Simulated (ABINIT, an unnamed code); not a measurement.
# A GW run on MgTe (Fm-3m) in ABINIT, with inputs changed

A base run on MgTe (Fm-3m), then changed inputs.

Calculated with ABINIT 10.8.3; LDA and many-body steps on it, plane waves.

**1. Set-up**

The structure is cubic, space group Fm-3m (No. 225). The conventional cell has a = 5.945 Å, b = 5.945 Å, c = 5.945 Å, α = 90.00°, β = 90.00°, γ = 90.00°. Nearest to Mg lie 6 Te at 2.97 Å. Nearest to Te lie 6 Mg at 2.97 Å. Farther neighbours and most contacts between anions are not listed.

As a file:

```cif
data_structure
_symmetry_space_group_name_H-M 'Fm-3m'
_symmetry_Int_Tables_number 225
_cell_length_a 5.9448
_cell_length_b 5.9448
_cell_length_c 5.9448
_cell_angle_alpha 90.000
_cell_angle_beta 90.000
_cell_angle_gamma 90.000
_cell_volume 210.09
loop_
_atom_site_label
_atom_site_type_symbol
_atom_site_symmetry_multiplicity
_atom_site_Wyckoff_symbol
_atom_site_fract_x
_atom_site_fract_y
_atom_site_fract_z
_atom_site_occupancy
Mg1 Mg 4 a 0.00000 0.00000 0.00000 1
Te1 Te 4 b 0.50000 0.00000 0.00000 1
```

The cell and positions are those that the Materials Project relaxed with its own functionals (PBE, PBE+U or r2SCAN), kept fixed. This is not the form that MgTe usually takes at ambient conditions. Spin-orbit coupling is left out unless a step names it.

**2. Screening, 4×4×4 mesh, 76 bands, screening to 141.5 eV**

This step: ABINIT 10.8.3; RPA screening on LDA, plane waves, norm-conserving pseudopotentials.

The RPA dielectric matrix is built and inverted for each q.

run.abi reads:

```
acell 3*1.0 Angstrom
rprim 
  -0.000000000000 2.972395220000 2.972395220000
  2.972395220000 -0.000000000000 2.972395220000
  2.972395220000 2.972395220000 -0.000000000000
ntypat 2
znucl 12 52
natom 2
typat 1 2
xred 
  0.000000000000 0.000000000000 0.000000000000
  0.500000000000 0.500000000000 0.500000000000
pp_dirpath "pseudos"
pseudos "Mg.upf, Te.upf"
ecut 38
ngkpt 4 4 4
nshiftk 1
shiftk 0 0 0
kptopt 1
chksymbreak 0
istwfk *1
occopt 1
irdwfk 1
optdriver 3
nband 76
ecuteps 5.2
inclvkb 2
awtr 1
symchi 1
indata_prefix "in"
outdata_prefix "out"
tmpdata_prefix "tmp"
```

On the command line:

```bash
$ OMP_NUM_THREADS=1 mpirun -n 4 abinit run.abi > log
```

The program printed:

```text
.Version 10.8.3 of ABINIT. v10.8.2 released Aug 2026.

 Symmetries : space group Fm -3 m (#225); Bravais cF (face-center cubic)
[... echo of the input left out ...]
== DATASET  1 ==================================================================
-   mpi_nproc: 4, omp_nthreads: 1 (-1 if OMP is not activated)

--- !DatasetInfo
iteration_state: {dtset: 1, }
dimensions: {natom: 2, nkpt: 8, mband: 76, nsppol: 1, nspinor: 1, nspden: 1, mpw: 3996, }
cutoff_energies: {ecut:  38.0, pawecutdg:  -1.0, }
electrons: {nelect:   2.60000000E+01, charge:   0.00000000E+00, occopt:   1.00000000E+00, tsmear:   1.00000000E-02, }

 SCREENING: Calculation of the susceptibility and dielectric matrices

 Based on a program developped by R.W. Godby, V. Olevano, G. Onida, and L. Reining.
 Incorporated in ABINIT by V. Olevano, G.-M. Rignanese, and M. Torrent.
.Using double precision arithmetic ; gwpc =  8

[... cell and pseudopotentials left out ...]
--------------------------------------------------------------------------------

 ==== K-mesh for the wavefunctions ====
 Number of points in the irreducible wedge :     8
[... list of points left out ...]
 Together with 48 symmetry operations and time-reversal symmetry
 yields    64 points in the full Brillouin Zone.

 ==== Q-mesh for the screening function ====
 Number of points in the irreducible wedge :     8
[... list of points left out ...]
 Together with 48 symmetry operations and time-reversal symmetry
 yields    64 points in the full Brillouin Zone.

 setmesh: FFT mesh size selected  =    30x   30x   30
          total number of points  =        27000

 vcoul_init : cutoff-mode = AUXILIARY_FUNCTION
 q-points for optical limit:   1
     1)      0.000010    0.000020    0.000030

- screening: taking advantage of time-reversal symmetry
- Maximum band index for partially occupied states nbvw = 13
- Remaining bands to be divided among processors   nbcw = 63
- Number of bands treated by each node ~15

 Number of electrons calculated from density =   26.0000; Expected =   26.0000
 average of density, n =  0.073355
 r_s =    1.4819
 omega_plasma =   26.1258 [eV]

 calculating chi0 at frequencies [eV] :
  1    0.000000E+00    0.000000E+00
  2    0.000000E+00    2.612577E+01

--------------------------------------------------------------------------------
  q-point number  1        q = ( 0.000000, 0.000000, 0.000000) [r.l.u.]
--------------------------------------------------------------------------------
[... chi0 elements left out ...]
 For q-point:  0.000010 0.000020 0.000030
  dielectric constant =  13.7842
  dielectric constant without local fields =  15.7435

  Average fulfillment of the sum rule on Im[epsilon] for q-point    1 :     55.03  [%]
[... wings left out ...]
  q-point number  2        q = ( 0.250000, 0.000000, 0.000000) [r.l.u.]
--------------------------------------------------------------------------------
[... chi0 elements left out ...]
  Average fulfillment of the sum rule on Im[epsilon] for q-point    2 :     69.98  [%]

 [... 6 further q-points ...]
```

Run time: 19 s. Hardware: 4 MPI ranks of Intel Xeon Platinum 8488C (Sapphire Rapids), shared host; peak memory 0.84 GiB.

This step gave:

```yaml
eps_infinity_with_local_fields_on_this_mesh_along_the_program_s_q_direction: 13.78
the_same_without_local_fields: 15.74
plasma_frequency: 26.13 eV
plane_waves_in_the_screening_matrix: 181
```

Local fields lower ε∞ by 12 %. On a Γ-centred mesh this coarse the value itself is usually too large, while a short band sum pulls it down.

**3. Base**

The self-energy is evaluated for the states that the input lists, and the levels follow from it, in one-shot runs by the linearised quasiparticle equation.

This step: G0W0 on LDA, plane waves, norm-conserving pseudopotentials.

run.abi: that of step 2 with these lines changed.

```diff
@@ -23,8 +23,17 @@
 irdwfk 1
-optdriver 3
+optdriver 4
 nband 76
+gwcalctyp 0
+ecutsigx 38
+symsigma 1
+nkptgw 2
+kptgw 
+  0.0000000000 0.0000000000 0.0000000000
+  0.5000000000 0.5000000000 0.0000000000
+bdgw 
+  11 17
+  12 15
 ecuteps 5.2
-inclvkb 2
-awtr 1
-symchi 1
+irdscr 1
+ppmodel 1
 indata_prefix "in"
```

The program printed:

```text
.Version 10.8.3 of ABINIT. v10.8.2 released Aug 2026.

 Symmetries : space group Fm -3 m (#225); Bravais cF (face-center cubic)
[... echo of the input left out ...]
== DATASET  1 ==================================================================
-   mpi_nproc: 4, omp_nthreads: 1 (-1 if OMP is not activated)

--- !DatasetInfo
iteration_state: {dtset: 1, }
dimensions: {natom: 2, nkpt: 8, mband: 76, nsppol: 1, nspinor: 1, nspden: 1, mpw: 3996, }
cutoff_energies: {ecut:  38.0, pawecutdg:  -1.0, }
electrons: {nelect:   2.60000000E+01, charge:   0.00000000E+00, occopt:   1.00000000E+00, tsmear:   1.00000000E-02, }

 SIGMA: Calculation of the GW corrections

 Based on a program developped by R.W. Godby, V. Olevano, G. Onida, and L. Reining.
 Incorporated in ABINIT by V. Olevano, G.-M. Rignanese, and M. Torrent.
.Using double precision arithmetic ; gwpc =  8

[... cell and pseudopotentials left out ...]
--------------------------------------------------------------------------------

 ==== K-mesh for the wavefunctions ====
 Number of points in the irreducible wedge :     8
[... list of points left out ...]
 Together with 48 symmetry operations and time-reversal symmetry
 yields    64 points in the full Brillouin Zone.

 ==== Q-mesh for screening function ====
 Number of points in the irreducible wedge :     8
[... list of points left out ...]
 Together with 48 symmetry operations and time-reversal symmetry
 yields    64 points in the full Brillouin Zone.

 vcoul_init : cutoff-mode = AUXILIARY_FUNCTION
 q-points for optical limit:   1
     1)      0.000010    0.000020    0.000030
 setmesh: FFT mesh size selected  =    45x   45x   45
          total number of points  =        91125

 Number of electrons calculated from density =   26.0000; Expected =   26.0000
 average of density, n =  0.073355
 r_s =    1.4819
 omega_plasma =   26.1258 [eV]

 === KS Band Gaps ===
  >>>> For spin  1
   Minimum direct gap =   1.9950 [eV], located at k-point      :   0.0000  0.0000  0.0000
   Fundamental gap    =   0.3532 [eV], Top of valence bands at :   0.0000  0.0000  0.0000
                                       Bottom of conduction at :   0.5000  0.5000  0.0000
 SIGMA fundamental parameters:
 PLASMON POLE MODEL  1
 number of plane-waves for SigmaX                 3839
 number of plane-waves for SigmaC and W            181
 number of plane-waves for wavefunctions          3839
 number of bands                                    76
 number of independent spin polarizations            1
 number of spinorial components                      1
 number of k-points in IBZ                           8
 number of q-points in IBZ                           8
 number of symmetry operations                      48
 number of k-points in BZ                           64
 number of q-points in BZ                           64
 number of frequencies for dSigma/dE                 9
 frequency step for dSigma/dE [eV]                0.25
 number of omega for Sigma on real axis              0
 max omega for Sigma on real axis  [eV]           0.00
 zcut for avoiding poles [eV]                     0.10

 EPSILON^-1 parameters (SCR file):
 dimension of the eps^-1 matrix on file            181
 dimension of the eps^-1 matrix used               181
 number of plane-waves for wavefunctions          3839
 number of bands                                    76
 number of q-points in IBZ                           8
 number of frequencies                               2
 number of real frequencies                          1
 number of imag frequencies                          1

 matrix elements of self-energy operator (all in [eV])

 Perturbative Calculation

--- !SelfEnergy_ee
iteration_state: {dtset: 1, }
kpoint     : [   0.000,    0.000,    0.000, ]
spin       : 1
KS_gap     :    1.995
QP_gap     :    3.387
Delta_QP_KS:    1.392
data: !SigmaeeData |
     Band     E0 <VxcDFT>   SigX SigC(E0)      Z dSigC/dE  Sig(E)    E-E0       E
       11   4.107 -12.396 -15.095   1.641   0.791  -0.265 -13.232  -0.836   3.271
       12   4.107 -12.396 -15.095   1.641   0.791  -0.265 -13.232  -0.836   3.271
       13   4.107 -12.396 -15.095   1.641   0.791  -0.265 -13.232  -0.836   3.271
       14   6.102 -11.658  -7.337  -3.628   0.803  -0.246 -11.102   0.557   6.658
       15  10.177  -8.840  -3.933  -4.227   0.799  -0.252  -8.297   0.543  10.721
       16  10.177  -8.840  -3.933  -4.227   0.799  -0.252  -8.297   0.543  10.721
       17  10.177  -8.840  -3.933  -4.227   0.799  -0.252  -8.297   0.543  10.721

--- !SelfEnergy_ee
iteration_state: {dtset: 1, }
kpoint     : [   0.500,    0.500,    0.000, ]
spin       : 1
KS_gap     :    2.160
QP_gap     :    3.521
Delta_QP_KS:    1.361
data: !SigmaeeData |
     Band     E0 <VxcDFT>   SigX SigC(E0)      Z dSigC/dE  Sig(E)    E-E0       E
       12   2.300 -11.354 -14.423   1.988   0.781  -0.281 -12.198  -0.844   1.456
       13   2.300 -11.354 -14.423   1.988   0.781  -0.281 -12.198  -0.844   1.456
       14   4.460 -10.109  -6.236  -3.227   0.801  -0.249  -9.592   0.517   4.977
       15   7.221  -8.214  -3.962  -3.771   0.808  -0.238  -7.826   0.388   7.610

== END DATASET(S) ==============================================================
================================================================================

 -outvars: echo values of variables after computation  --------
           etotal      0.0000000000E+00
            nband          76
             nkpt           8
          spgroup         225
 [... the other variables as echoed above ...]

 Calculation completed.
```

It took 6.7 s on 4 MPI ranks; peak memory 0.83 GiB.

This step gave:

| Property | Result |
| --- | --- |
| G0W0 gap on the points computed | 1.706 eV |
| starting gap on the mesh | 0.3532 eV |
| k of the valence top | 0, 0, 0 |
| k of the conduction bottom | 0.5, 0.5, 0 |
| Z at the valence top | 0.791 |
| Z at the conduction bottom | 0.801 |
| least direct G0W0 gap on the computed points | 3.387 eV |

The gap on the mesh goes from 0.35 eV to 1.71 eV, a correction of +1.35 eV.

**4. Scissors in G**

run.abi: that of step 3 with these lines changed.

```diff
@@ -38,2 +38,3 @@
 ppmodel 1
+mbpt_sciss 0.5 eV
 indata_prefix "in"
```

The program printed:

```text
.Version 10.8.3 of ABINIT. v10.8.2 released Aug 2026.

 Symmetries : space group Fm -3 m (#225); Bravais cF (face-center cubic)
[... echo of the input left out ...]
== DATASET  1 ==================================================================
-   mpi_nproc: 4, omp_nthreads: 1 (-1 if OMP is not activated)

--- !DatasetInfo
iteration_state: {dtset: 1, }
dimensions: {natom: 2, nkpt: 8, mband: 76, nsppol: 1, nspinor: 1, nspden: 1, mpw: 3996, }
cutoff_energies: {ecut:  38.0, pawecutdg:  -1.0, }
electrons: {nelect:   2.60000000E+01, charge:   0.00000000E+00, occopt:   1.00000000E+00, tsmear:   1.00000000E-02, }

 SIGMA: Calculation of the GW corrections

 Based on a program developped by R.W. Godby, V. Olevano, G. Onida, and L. Reining.
 Incorporated in ABINIT by V. Olevano, G.-M. Rignanese, and M. Torrent.
.Using double precision arithmetic ; gwpc =  8

[... cell and pseudopotentials left out ...]
--------------------------------------------------------------------------------

 ==== K-mesh for the wavefunctions ====
 Number of points in the irreducible wedge :     8
[... list of points left out ...]
 Together with 48 symmetry operations and time-reversal symmetry
 yields    64 points in the full Brillouin Zone.

 ==== Q-mesh for screening function ====
 Number of points in the irreducible wedge :     8
[... list of points left out ...]
 Together with 48 symmetry operations and time-reversal symmetry
 yields    64 points in the full Brillouin Zone.

 vcoul_init : cutoff-mode = AUXILIARY_FUNCTION
 q-points for optical limit:   1
     1)      0.000010    0.000020    0.000030
 setmesh: FFT mesh size selected  =    45x   45x   45
          total number of points  =        91125

 Number of electrons calculated from density =   26.0000; Expected =   26.0000
[...]
max omega for Sigma on real axis  [eV]           0.00
 zcut for avoiding poles [eV]                     0.10
 scissor energy [eV]                              0.50

 EPSILON^-1 parameters (SCR file):
 dimension of the eps^-1 matrix on file            181
 dimension of the eps^-1 matrix used               181
 number of plane-waves for wavefunctions          3839
 number of bands                                    76
 number of q-points in IBZ                           8
 number of frequencies                               2
 number of real frequencies                          1
 number of imag frequencies                          1

 matrix elements of self-energy operator (all in [eV])

 Perturbative Calculation

--- !SelfEnergy_ee
iteration_state: {dtset: 1, }
kpoint     : [   0.000,    0.000,    0.000, ]
spin       : 1
KS_gap     :    1.995
QP_gap     :    3.446
Delta_QP_KS:    1.451
data: !SigmaeeData |
     Band     E0 <VxcDFT>   SigX SigC(E0)      Z dSigC/dE  Sig(E)    E-E0       E
       11   4.107 -12.396 -15.095   1.674   0.792  -0.263 -13.207  -0.811   3.296
       12   4.107 -12.396 -15.095   1.674   0.792  -0.263 -13.207  -0.811   3.296
       13   4.107 -12.396 -15.095   1.674   0.792  -0.263 -13.207  -0.811   3.296
[...]
--- !SelfEnergy_ee
iteration_state: {dtset: 1, }
kpoint     : [   0.500,    0.500,    0.000, ]
spin       : 1
KS_gap     :    2.160
QP_gap     :    3.578
Delta_QP_KS:    1.418
data: !SigmaeeData |
     Band     E0 <VxcDFT>   SigX SigC(E0)      Z dSigC/dE  Sig(E)    E-E0       E
[...]
14   4.460 -10.109  -6.236  -3.252   0.802  -0.247  -9.512   0.597   5.057
       15   7.221  -8.214  -3.962  -3.786   0.808  -0.237  -7.741   0.473   7.695

== END DATASET(S) ==============================================================
================================================================================

 -outvars: echo values of variables after computation  --------
           etotal      0.0000000000E+00
            nband          76
             nkpt           8
          spgroup         225
 [... the other variables as echoed above ...]

 Calculation completed.
```

Run time: 6.7 s. Hardware: 4 MPI ranks; peak memory 0.85 GiB; 25 s of CPU time.

Numbers from this step:

```
G0W0 gap on the points computed              : 1.761 eV
starting gap on the mesh                     : 0.3532 eV
k of the valence top                         : 0, 0, 0
k of the conduction bottom                   : 0.5, 0.5, 0
Z at the valence top                         : 0.792
Z at the conduction bottom                   : 0.802
least direct G0W0 gap on the computed points : 3.446 eV
```

(Continued in part 2 of 2.)

[Paths, hosts, dates, memory and timing lines, banners, echoed tables and standing remarks are left out of the program output.]

[Logs are printed without paths, hosts, clocks, repeated set-up lines and the standing remarks that a program may print on its own settings, such as how far it seeks lower states.]

[Runs of the session that timed out or met a known fault of the program may be left out.]

[Hosts, paths, dates, database ids (printed as entryN), source tags and the programs' standing remarks are cut or masked in the printed files.]

[G0W0 gaps are taken among the corrected bands and points alone; a level outside them can change the order at an edge.]

[Where the unnamed code stands beside ABINIT at settings called matched, ABINIT's density can come from a denser mesh and the files from another edition; pairs whose starting gaps differed by over 0.03 eV were left out, so agreement reads better than it is.]
